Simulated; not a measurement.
# V_O in SrO (Fm-3m), charge +1

Aim: the structure, spin and electronic states of V_O in SrO (Fm-3m) with charge +1. The model is a cell of 36 host atoms with 1 O taken out.

Program: an electronic-structure code. Level of theory: plane-wave PAW DFT, r2SCAN; relaxation and single points of a defect supercell at fixed charge in a uniform background. Results are calculated unless marked as measured.

**1. Starting point**

The cell holds 35 atoms: 18 Sr and 17 O. Its edges and angles: a = 7.298 Å, b = 10.947 Å, c = 10.947 Å, α = 60.0°, β = 60.0°, γ = 60.0°. It derives from SrO (space group Fm-3m). Nearest the centre at fractional (0.500, 0.333, 0.667): Sr9 at 2.58 Å, Sr23 at 2.58 Å, Sr11 at 2.58 Å, Sr5 at 2.58 Å, Sr21 at 2.58 Å, Sr27 at 2.58 Å, O20 at 3.65 Å, O6 at 3.65 Å. The cell carries charge +1.

Structure file:

```xyz
35
Lattice="0.0000 5.1603 5.1603 7.7404 0.0000 7.7404 7.7404 7.7404 0.0000" Properties=species:S:1:pos:R:3 pbc="T T T"
Sr    2.5801    2.5801    2.5801
O     0.0000    0.0000    0.0000
Sr    5.1603    5.1603    2.5801
O     2.5801    2.5801    0.0000
Sr    7.7404    7.7404    2.5801
O     5.1603    5.1603    0.0000
Sr    5.1603    2.5801    5.1603
O     2.5801    0.0000    2.5801
Sr    7.7404    5.1603    5.1603
O     5.1603    2.5801    2.5801
Sr   10.3205    7.7404    5.1603
O     7.7404    5.1603    2.5801
Sr    7.7404    2.5801    7.7404
O     5.1603    0.0000    5.1603
Sr   10.3205    5.1603    7.7404
O     7.7404    2.5801    5.1603
Sr   12.9007    7.7404    7.7404
O    10.3205    5.1603    5.1603
Sr    2.5801    5.1603    5.1603
O     0.0000    2.5801    2.5801
Sr    5.1603    7.7404    5.1603
O     2.5801    5.1603    2.5801
Sr    7.7404   10.3205    5.1603
O     5.1603    7.7404    2.5801
Sr    5.1603    5.1603    7.7404
O     2.5801    2.5801    5.1603
Sr    7.7404    7.7404    7.7404
O     5.1603    5.1603    5.1603
Sr   10.3205   10.3205    7.7404
Sr    7.7404    5.1603   10.3205
O     5.1603    2.5801    7.7404
Sr   10.3205    7.7404   10.3205
O     7.7404    5.1603    7.7404
Sr   12.9007   10.3205   10.3205
O    10.3205    7.7404    7.7404
```

The host's dielectric constants go in as inputs: 3.86 for the electrons alone, 21.43 with the ions, computed on the host (DFPT, PBEsol, on the r2SCAN cell), and a cell off the functional's own equilibrium shifts the ionic part.

The cell's shortest repeat is 7.3 Å.

The run is spin-polarised, with the moment locked to 1 μB.

**2. Relaxation, r2SCAN**

Random displacements of about 0.05 Å break the site symmetry at the start, so that the relaxation can reach a distorted minimum if there is one. Forces are taken at one point at (¼, ¼, ¼). The cell holds 1 electron fewer than the neutral one, with a uniform background that keeps it neutral on the whole. The electron count is odd, so at least one spin is unpaired; this run locks the moment at 1 μB.

Contents of qp1_M1.relax/input.yaml:

```yaml
crystal:
  lattice:
    - [0.0, 2.58013597, 2.58013597]
    - [2.58013597, 0.0, 2.58013597]
    - [2.58013597, 2.58013597, 0.0]
  atoms:
    - { symbol: Sr, position: [0.5, 0.5, 0.5] }
    - { symbol: O, position: [0.0, 0.0, 0.0] }
  supercell: [2, 3, 3]
  defects: [{ vacancy: 29 }]
total_charge: 1
basis:
  ecutwfc: 500
  xc_grid: 2
hamiltonian:
  xc: r2scan
  pseudopotentials: { kind: paw, paw: { folder: soft_1 } }
kpoints:
  mp_grid: { grid: [1, 1, 1], shift: [0.25, 0.25, 0.25] }
magnetization:
  spin_polarized: true
  initial_magnetization: 1
  spin_locking: { lock_magnetization: hard }
scf:
  occupations: { method: fixed }
  max_iter: 60
output:
  forces: true
  charged_corrections: { epsilon: 3.86, static_epsilon: 21.43 }
relax:
  f_tol: 0.02
  max_steps: 80
  random_displacement: { amplitude: 0.05, seed: 5269 }
checkpoint:
  write: "../qp1_M1.relax.run"
  compress: false
  write_wavefunctions: true
  write_every: 100000
```

Launch:

```sh
> dft run input.yaml --threads 4 --pin off --max-ram 7536MiB --backend cpu --events-out ev --progress --plain --runs-dir out
```

Numbers of over 12 decimals in the logs are rounded to 6 here.

Output:

```text
[... repeated set-up lines and file paths are left out, and long positions are rounded to six places ...]
Warning: This run holds its total moment fixed (magnetization.spin_locking.lock_magnetization: hard) and mixes its density by anderson or broyden (scf.mixing.algorithm, typed or taken by auto). [...]
Engine: dft, aarch64-unknown-linux-gnu
Pseudopotentials: kind: paw
Pseudopotential: Sr, paw, valence charge 10, recommended cutoff 500 eV (meta_gga), soft_1/Sr.paw
Pseudopotential: O, paw, valence charge 6, recommended cutoff 500 eV (meta_gga), soft_1/O.paw
Functional definition: r2SCAN
  parameter k0 = 0.174
  parameter k1 = 0.065
  parameter a1 = 4.9479
  exchange = r2scan_x(k0 = k0, k1 = k1, a1 = a1)
  correlation = r2scan_c
Crystal: 35 atoms, lattice volume = 618.344 Å³
Basis set: ecut = 500 eV, 15681 PW (Γ), exchange–correlation on 108×160×160 points (8 copies of the dense FFT grid, shifted against one another)
Bands: 176, of which v1, the nominal top of the filled ones, is band 141 counted from 1 (140 counted from 0)
Symmetry: 1 space group operations
k-points: 1
Non-local potential: Sr, projectors of the file, l = 0: 3, l = 1: 2, l = 2: 2
Non-local potential: O, projectors of the file, l = 0: 2, l = 1: 2, l = 2: 1
PAW form: soft (Blöchl's): semilocal exchange-correlation on the pseudo side does not see the compensation charge
PAW frozen core: Sr, regenerated for the run's functional (the file was generated under x = pbe(κ = 0.804, μ = 0.219515), c = pbe(β = 0.066725))
PAW frozen core: O, regenerated for the run's functional (the file was generated under x = pbe(κ = 0.804, μ = 0.219515), c = pbe(β = 0.066725))
PAW one-centre angular grid: Sr, 302 points (default); XC on 160 Gauss nodes
PAW one-centre angular grid: O, 302 points (default); XC on 160 Gauss nodes
Initial density: superposition of atomic densities (chi_scale 0.1, normalization cell, long waves kept (reshape's long-wave potential 0.35 eV rms))
Starting moments: Σ|m| = 1 μB on 35 of 35 sites
Initial wavefunctions: pseudopotential atomic-orbital guess
Functional: x = r2scan, c = r2scan; τ floored in thin density (d = 2e-4 eV/Å³)
SCF iter   1: F=—  HF=-73724.883312 eV  |F-HF|=—  |Δ(HF+E_count)|=         —  Δρ=3.73e-2 (↑3.72e-2 ↓3.73e-2)  dr2=2.92e1  dr2_τ=3.15e-1  dr2_m=4.38e-2  M=1.000 μB ∫|m|=1.064 μB  β_m=1.20  ethr=3.10e-3  ⟨swp⟩=7.0  Hψ=1276  notcnv=0  defer=56
preconditioner: auto → Resta (q_TF=auto, 2.392 Å⁻¹)  ε∞=3.3  [insulator: Δε(μ)=0.887 eV  Ē_g=15.574 eV  n_scr=126 (ndim 8)  ℏωp=23.4 eV  f_vac=0.000  ε∞_Penn≈3.3]
spin=Collinear: Resta preconditioning applied to the charge; magnetization (m = ρ↑ − ρ↓) channel mixes plain (no charge-response kernel on spin).
SCF iter   2: F=—  HF=-73723.371787 eV  |F-HF|=—  |Δ(HF+E_count)|=    1.51e0  Δρ=1.58e-2 (↑1.58e-2 ↓1.56e-2)  dr2=6.59e0  dr2_τ=1.20e-1  dr2_m=4.25e-3  M=1.000 μB ∫|m|=1.123 μB  β_m=1.20  ethr=3.10e-3  ⟨swp⟩=4.0  Hψ=742  notcnv=0  defer=64  κ⁻¹=1.0e0(r=1)
SCF iter   3: F=—  HF=-73723.490448 eV  |F-HF|=—  |Δ(HF+E_count)|=   1.19e-1  Δρ=1.05e-2 (↑1.05e-2 ↓1.05e-2)  dr2=3.29e0  dr2_τ=3.70e-2  dr2_m=1.46e-4  M=1.000 μB ∫|m|=1.078 μB  β_m=1.20  ethr=2.35e-3  ⟨swp⟩=2.5  Hψ=309  notcnv=0  defer=64  κ⁻¹=3.4e-2(r=2)
SCF iter   4: F=—  HF=-73724.348484 eV  |F-HF|=—  |Δ(HF+E_count)|=   8.58e-1  Δρ=3.62e-3 (↑3.62e-3 ↓3.60e-3)  dr2=3.45e-1  dr2_τ=3.48e-3  dr2_m=4.38e-4  M=1.000 μB ∫|m|=1.037 μB  β_m=1.20  ethr=1.17e-3  ⟨swp⟩=3.0  Hψ=521  notcnv=0  defer=67  κ⁻¹=8.1e-3(r=3)
SCF iter   5: F=—  HF=-73724.414552 eV  |F-HF|=—  |Δ(HF+E_count)|=   6.61e-2  Δρ=2.05e-3 (↑2.04e-3 ↓2.05e-3)  dr2=6.78e-2  dr2_τ=1.22e-3  dr2_m=4.27e-5  M=1.000 μB ∫|m|=1.040 μB  β_m=1.20  ethr=1.23e-4  ⟨swp⟩=3.5  Hψ=533  notcnv=0  defer=67  κ⁻¹=7.6e-4(r=4)
SCF iter   6: F=—  HF=-73724.441585 eV  |F-HF|=—  |Δ(HF+E_count)|=   2.70e-2  Δρ=6.61e-4 (↑6.61e-4 ↓6.15e-4)  dr2=6.42e-3  dr2_τ=1.41e-4  dr2_m=1.13e-4  M=1.000 μB ∫|m|=1.044 μB  β_m=1.20  ethr=2.41e-5  ⟨swp⟩=3.5  Hψ=462  notcnv=0  defer=67  κ⁻¹=2.2e-4(r=5)
SCF iter   7: F=—  HF=-73724.445371 eV  |F-HF|=—  |Δ(HF+E_count)|=   3.79e-3  Δρ=2.24e-4 (↑2.24e-4 ↓2.22e-4)  dr2=7.78e-4  dr2_τ=2.18e-5  dr2_m=6.16e-6  M=1.000 μB ∫|m|=1.041 μB  β_m=1.20  ethr=2.28e-6  ⟨swp⟩=2.5  Hψ=713  notcnv=0  defer=67  κ⁻¹=3.2e-5(r=6)
SCF iter   8: F=—  HF=-73724.445404 eV  |F-HF|=—  |Δ(HF+E_count)|=   3.39e-5  Δρ=1.45e-4 (↑1.45e-4 ↓1.45e-4)  dr2=2.68e-4  dr2_τ=7.70e-6  dr2_m=1.40e-6  M=1.000 μB ∫|m|=1.040 μB  β_m=1.20  ethr=2.77e-7  ⟨swp⟩=2.5  Hψ=492  notcnv=0  defer=67  κ⁻¹=6.9e-6(r=7)
SCF iter   9: F=—  HF=-73724.445577 eV  |F-HF|=—  |Δ(HF+E_count)|=   1.73e-4  Δρ=4.57e-5 (↑4.47e-5 ↓4.57e-5)  dr2=2.44e-5  dr2_τ=8.67e-7  dr2_m=2.64e-7  M=1.000 μB ∫|m|=1.039 μB  β_m=1.20  ethr=9.53e-8  ⟨swp⟩=2.0  Hψ=558  notcnv=0  defer=67  κ⁻¹=6.5e-7(r=8)
SCF iter  10: F=-73724.445583 eV  HF=-73724.445583 eV  |F-HF|=3.45e-7  |Δ(HF+E_count)|=   6.16e-6  Δρ=2.24e-5 (↑2.24e-5 ↓2.21e-5)  dr2=8.26e-6  dr2_τ=1.77e-7  dr2_m=2.03e-8  M=1.000 μB ∫|m|=1.039 μB  ethr=3.56e-9  ⟨swp⟩=4.5  Hψ=1089  notcnv=0
SCF 1 converged in 10 iterations: F = -73724.445583 eV  dr2 = 8.26e-6
  greatest PAW one-centre occupation: 0.989 electrons in one spin orbital (limit 2), on the Sr atom at site 10 (counted from 0), in its partial waves of l = 0
relax step   1: F+E_penalty+E_count = -73724.44558289 eV  Δ(F+E_penalty+E_count) = +0.000e0 eV  max|allowed force component| = 1.431e0 eV/Å  Δτ_max = 0.0000 Å  (10 SCF iters, dr2 threshold 1.00e-5 eV, accepted)
[... the SCF cycles and remarks between the steps are left out from here to the last step ...]
relax step   2: F+E_penalty+E_count = -73724.84637479 eV  Δ(F+E_penalty+E_count) = -4.008e-1 eV  max|allowed force component| = 1.040e0 eV/Å  Δτ_max = 0.1949 Å  (7 SCF iters, dr2 threshold 1.00e-4 eV, accepted)
relax step   3: F+E_penalty+E_count = -73725.19643992 eV  Δ(F+E_penalty+E_count) = -3.501e-1 eV  max|allowed force component| = 7.848e-2 eV/Å  Δτ_max = 0.0722 Å  (7 SCF iters, dr2 threshold 6.75e-5 eV, accepted)
SCF iter   1: F=—  HF=-73725.192960 eV  |F-HF|=—  |Δ(HF+E_count)|=         —  Δρ=2.31e-4 (↑2.25e-4 ↓2.31e-4)  dr2=1.37e-3  dr2_τ=3.06e-3  dr2_m=4.05e-6  M=1.000 μB ∫|m|=1.033 μB  β_m=1.20  ethr=7.57e-6  ⟨swp⟩=7.0  Hψ=940  notcnv=0  defer=67
SCF iter   2: F=—  HF=-73725.196985 eV  |F-HF|=—  |Δ(HF+E_count)|=   4.03e-3  Δρ=1.53e-4 (↑1.48e-4 ↓1.53e-4)  dr2=6.30e-4  dr2_τ=5.88e-6  dr2_m=7.99e-7  M=1.000 μB ∫|m|=1.033 μB  β_m=1.20  ethr=4.87e-7  ⟨swp⟩=2.5  Hψ=662  notcnv=0  defer=67  κ⁻¹=1.0e0(r=1)
[...]
SCF iter   1: F=—  HF=-73725.197912 eV  |F-HF|=—  |Δ(HF+E_count)|=         —  Δρ=1.60e-6 (↑1.60e-6 ↓1.59e-6)  dr2=3.17e-8  dr2_τ=7.02e-10  dr2_m=1.09e-10  M=1.000 μB ∫|m|=1.033 μB  β_m=1.20  ethr=1.13e-11  ⟨swp⟩=1.0  Hψ=982  notcnv=0
SCF iter   2: F=-73725.197912 eV  HF=-73725.197912 eV  |F-HF|=6.65e-9  |Δ(HF+E_count)|=   3.89e-9  Δρ=1.17e-6 (↑1.17e-6 ↓1.16e-6)  dr2=1.80e-8  dr2_τ=3.91e-10  dr2_m=3.44e-12  M=1.000 μB ∫|m|=1.033 μB  ethr=1.13e-11  ⟨swp⟩=3.0  Hψ=822  notcnv=0
SCF 5 converged in 2 iterations: F = -73725.197912 eV  dr2 = 1.80e-8
NSCF: frozen V_eff on 1 k-points
the band table was solved once a step of the walk had ended and its energy, with any forces and stress, was formed, with the checks that follow a solve (1414 applications of the Hamiltonian). They found nothing against the state; [...]
SCF converged after 2 iterations
Stability not checked: this state was not tested for a lower state beside it, because the mixer in use, unlike msr1, does not test its closes by its own steps (another_mixer; see scf.mixing.algorithm and scf.lower_state_search)
Magnetization: 1.0000 μB (141.0000 up, 140.0000 down)
Absolute magnetization: 1.0318 μB (∫|ρ↑−ρ↓|, with the PAW one-centre terms)
Spin contamination: 0.0010 ħ² per cell (⟨S²⟩ above its minimum at these occupations)
Per-site moments (μB) at R_I (Å): [(5.741088114335181e-5, 1.057245), (0.011188, 1.019075), (-8.947540465908027e-5, 1.061869), [... 32 left out ...]
Free energy (F): -73725.197912 eV
Harris-Foulkes:  -73725.197912 eV  (|F-HF|=6.65e-9)
Internal energy: -73725.197912 eV  (E = F + TS)
E sigma→0 (E₀):  -73725.197912 eV
Fermi energy:    9.246335 (↑ 9.246335, ↓ 7.343200) eV
--- Per-component energies (eV) ---
  E_band       = -1316.155562
  E_kinetic    = 7117.899430
  E_local      = -16184.954843  (includes V_loc(G=0)·N_el)
  E_nonlocal   = 5061.968427
  E_hartree    = 4399.698982
  E_xc         = -4204.330882
  E_vxc        = -4848.030004  (∫ρ·V_xc dr)
  E_paw        = -51608.319845  (= ΣΔE_a)
  E_vpaw       = -1539.838395  (= ΣTr[D̂ρ^β])
  E_aug_tail   = 0.004723  (compensation charges beyond the density's cutoff)
  E_vtau       = 277.397438  (kinetic-family band-sum trace: ∫τ·v_τ [+ j·A + Jᵃ·Aᵃ] dr)
  E_ewald      = -18303.992252
  E_core_change = -3.171651  (= ΣΔE_core)
  E_smearing   = -0.000000  (= −TS)
  E_closure    = 0.000000  (closes the sum)
  E_deformation_potential = 18.421960  (in the stress; not in F)
  Σ components = -73725.197912   (vs F -73725.197912, Δ=0.00e0)
--- Forces (eV/Å), atoms counted from 1 ---
  atom   1  Sr     0.00112977     0.00048819    -0.00149997
  atom   2  O     -0.00012863    -0.00243470     0.00282509
  atom   3  Sr    -0.00031695    -0.00110454    -0.00009477
  atom   4  O     -0.00055994     0.00116436     0.00150544
  atom   5  Sr     0.00110272     0.00051090    -0.00251565
  atom   6  O      0.00021082    -0.00032478     0.00099964
  atom   7  Sr    -0.00019183    -0.00075864     0.00023954
  atom   8  O     -0.00060373    -0.00009564     0.00092231
  atom   9  Sr     0.00030630    -0.00109257    -0.00021735
  atom  10  O     -0.00099592    -0.00029033     0.00063944
  atom  11  Sr     0.00103356    -0.00082976     0.00008778
  atom  12  O     -0.00072918     0.00096801     0.00098644
  atom  13  Sr     0.00048963    -0.00092111    -0.00036620
  atom  14  O      0.00014504    -0.00017786     0.00004249
  atom  15  Sr     0.00101189    -0.00078218    -0.00054854
  atom  16  O     -0.00017928     0.00241869    -0.00186526
  atom  17  Sr    -0.00088752    -0.00062793    -0.00070531
  atom  18  O      0.00054778     0.00054818    -0.00030458
  atom  19  Sr     0.00003328    -0.00013597    -0.00045935
  atom  20  O      0.00017574    -0.00100427     0.00100664
  atom  21  Sr    -0.00011816    -0.00022458     0.00039259
  atom  22  O      0.00056767    -0.00087207    -0.00074854
  atom  23  Sr     0.00073056     0.00174878    -0.00121627
  atom  24  O      0.00096682    -0.00070866     0.00196729
  atom  25  Sr    -0.00071917    -0.00082685     0.00019069
  atom  26  O     -0.00149361    -0.00079897     0.00055456
  atom  27  Sr     0.00057922    -0.00114744     0.00161914
  atom  28  O      0.00058090     0.00172849     0.00025697
  atom  29  Sr     0.00211959    -0.00011182    -0.00021056
  atom  30  Sr     0.00007836    -0.00044781    -0.00058834
  atom  31  O     -0.00205369     0.00060648     0.00175538
  atom  32  Sr     0.00129468    -0.00007754    -0.00039917
  atom  33  O     -0.00064624     0.00140968    -0.00047690
  atom  34  Sr    -0.00142091    -0.00032047    -0.00057898
  atom  35  O     -0.00106748     0.00082978    -0.00085453
  max |Σ_I F_I| component: 3.69e-3 eV/Å
--- Charged-cell corrections in eV (Makov–Payne, q = +1.000 e, ε = 21.430) ---
  F (periodic)     = -73725.197912  (uncorrected; the corrections below are reported, never added to it)
  E_corr1          = +0.110590  (monopole, q²α_M/2εL)
  F Makov-Payne    = -73725.087321  (F + E_corr1; no measured alignment; for a localised charge, not one spread in a band: unchecked)
  no potential alignment in this run, which stands beside a crystal: run the host's input off dft write-host-input, and read the two finished runs by dft place-levels (neither reads a slab, a wire or a sheet, whose cell leaves a vacuum)
--- Band table (eV) ---
  k-point 0 ↑: bands = ["-26.0432", "-26.0175", "-25.9960", "-25.9791", [... 168 left out ...] "15.2216", "15.3431", "15.4085", "15.5895"]
  k-point 0 ↓: bands = ["-26.0187", "-25.9926", "-25.9708", "-25.9541", [... 168 left out ...] "15.2421", "15.3524", "15.4201", "15.5985"]
--- Relaxed structure (4 steps of the walk, 4 accepted, 0 SCFs on fresh bases) ---
  F+E_penalty+E_count = -73725.19791166 eV   max|allowed force component| = 2.759e-3 eV/Å
  atoms:
    - { symbol: Sr, position: [0.253326, 0.166840, 0.165256] }
    - { symbol: O, position: [0.001246, 0.000256, -0.000379] }
    - { symbol: Sr, position: [0.250073, 0.166727, 0.500608] }
    - { symbol: O, position: [0.000407, -0.000506, 0.333297] }
    - { symbol: Sr, position: [0.241298, 0.159386, 0.840943] }
    - { symbol: O, position: [-0.002472, 0.001798, 0.667548] }
    - { symbol: Sr, position: [0.254468, 0.498952, 0.165123] }
    - { symbol: O, position: [0.004860, 0.332336, -0.001904] }
    - { symbol: Sr, position: [0.241248, 0.507139, 0.493206] }
    - { symbol: O, position: [-0.002479, 0.333699, 0.335680] }
    - { symbol: Sr, position: [0.237686, 0.507874, 0.841721] }
    - { symbol: O, position: [0.001148, 0.333050, 0.666856] }
    - { symbol: Sr, position: [0.252445, 0.832959, 0.166789] }
    - { symbol: O, position: [0.001964, 0.666546, 0.000450] }
    - { symbol: Sr, position: [0.253367, 0.831446, 0.500653] }
    - { symbol: O, position: [0.001174, 0.665795, 0.334102] }
    - { symbol: Sr, position: [0.254507, 0.831255, 0.832818] }
    - { symbol: O, position: [0.004863, 0.664239, 0.666166] }
    - { symbol: Sr, position: [0.747944, 0.167106, 0.168600] }
    - { symbol: O, position: [0.501241, 0.001843, -0.001962] }
    - { symbol: Sr, position: [0.764760, 0.158171, 0.491985] }
    - { symbol: O, position: [0.502967, -0.000794, 0.333025] }
    - { symbol: Sr, position: [0.761232, 0.158934, 0.840465] }
    - { symbol: O, position: [0.501107, 0.001644, 0.667271] }
    - { symbol: Sr, position: [0.749097, 0.499232, 0.168445] }
    - { symbol: O, position: [0.501287, 0.332647, -0.001779] }
    - { symbol: Sr, position: [0.761167, 0.506660, 0.492749] }
    - { symbol: O, position: [0.501060, 0.333435, 0.335486] }
    - { symbol: Sr, position: [0.752403, 0.499291, 0.833104] }
    - { symbol: Sr, position: [0.750030, 0.833126, 0.166905] }
    - { symbol: O, position: [0.499426, 0.666844, 0.000740] }
    - { symbol: Sr, position: [0.748020, 0.834772, 0.500902] }
    - { symbol: O, position: [0.501155, 0.664259, 0.335656] }
    - { symbol: Sr, position: [0.749144, 0.834602, 0.833071] }
    - { symbol: O, position: [0.501276, 0.664412, 0.666471] }
```

Wall time 2.6 min (4 threads of Arm Neoverse N1, shared host); peak memory 2 GiB; 10 min of CPU time.

Relaxation path:

```csv
step,energy less that of the first step (eV),largest force component (eV/Å)
1,0.0000,1.4313
2,-0.4008,1.0396
3,-0.7509,0.0785
4,-0.7523,0.0028
```

The atoms that moved most (Å, from the sites as typed, ahead of the random displacement, the mean shift of all atoms taken out):

```csv
atom,dx,dy,dz,length
Sr21,-0.127,0.006,0.007,0.127
Sr11,0.127,-0.006,-0.006,0.127
Sr9,0.004,-0.105,0.006,0.106
Sr23,-0.004,0.105,-0.006,0.106
Sr27,-0.004,-0.006,0.105,0.106
Sr5,0.003,0.006,-0.105,0.105
O10,0.022,-0.002,-0.014,0.026
O18,-0.022,0.013,0.002,0.026
```

Final coordinates:

```xyz
35
Lattice="0.0000 5.1603 5.1603 7.7404 0.0000 7.7404 7.7404 7.7404 0.0000" Properties=species:S:1:pos:R:3 pbc="T T T"
Sr    2.5706    2.5864    2.5986
O    -0.0010    0.0035    0.0084
Sr    5.1655    5.1654    2.5810
O     2.5759    2.5820   -0.0018
Sr    7.7430    7.7544    2.4789
O     5.1810    5.1543    0.0012
Sr    5.1402    2.5912    5.1752
O     2.5577    0.0103    2.5975
Sr    7.7431    5.0625    5.1704
O     5.1813    2.5855    2.5702
Sr   10.4464    7.7418    5.1577
O     7.7397    5.1677    2.5839
Sr    7.7385    2.5937    7.7501
O     5.1628    0.0136    5.1695
Sr   10.3110    5.1827    7.7432
O     7.7396    2.5921    5.1596
Sr   12.8806    7.7597    7.7476
O    10.2979    5.1815    5.1666
Sr    2.5985    5.1646    5.1531
O    -0.0009    2.5714    2.6008
Sr    5.0325    7.7545    5.1707
O     2.5716    5.1732    2.5893
Sr    7.7358   10.4337    5.1584
O     5.1777    7.7508    2.5986
Sr    5.1681    5.1694    7.7298
O     2.5611    2.5730    5.1616
Sr    7.7358    7.7419    7.8496
O     5.1777    5.1824    5.1665
Sr   10.3133   10.3312    7.7473
Sr    7.7407    5.1623   10.3191
O     5.1674    2.5829    7.7388
Sr   10.3387    7.7372   10.3215
O     7.7397    5.1842    7.7277
Sr   12.9085   10.3141   10.3259
O    10.3016    7.7455    7.7295
```

The largest force component ends at 0.0028 eV/Å, within the tolerance of 0.02 eV/Å. The energy fell by 0.75 eV, counted from the randomly displaced start.

The atoms nearest to the centre after the run:

```csv
atom,distance (Å)
Sr9,2.678
Sr5,2.681
Sr27,2.689
Sr23,2.693
Sr11,2.706
Sr21,2.708
O18,3.618
O8,3.621
O28,3.621
O33,3.623
O24,3.624
O10,3.627
O35,3.628
O20,3.628
O6,3.630
O26,3.630
```

[end of part 1 of 2]

[Logs are printed without paths, hosts, clocks, repeated set-up lines and the standing remarks that a program may print on its own settings, such as how far it seeks lower states.]

[Hosts, paths, dates, database ids (printed as entryN), source tags and the programs' standing remarks are cut or masked in the printed files.]

[A defect's name tells the site on which it was built; relaxed atoms can leave that site.]

[For some hosts the program warned that the k-mesh of the response run may be too coarse for force constants and the static dielectric constant; such warnings are not shown here.]
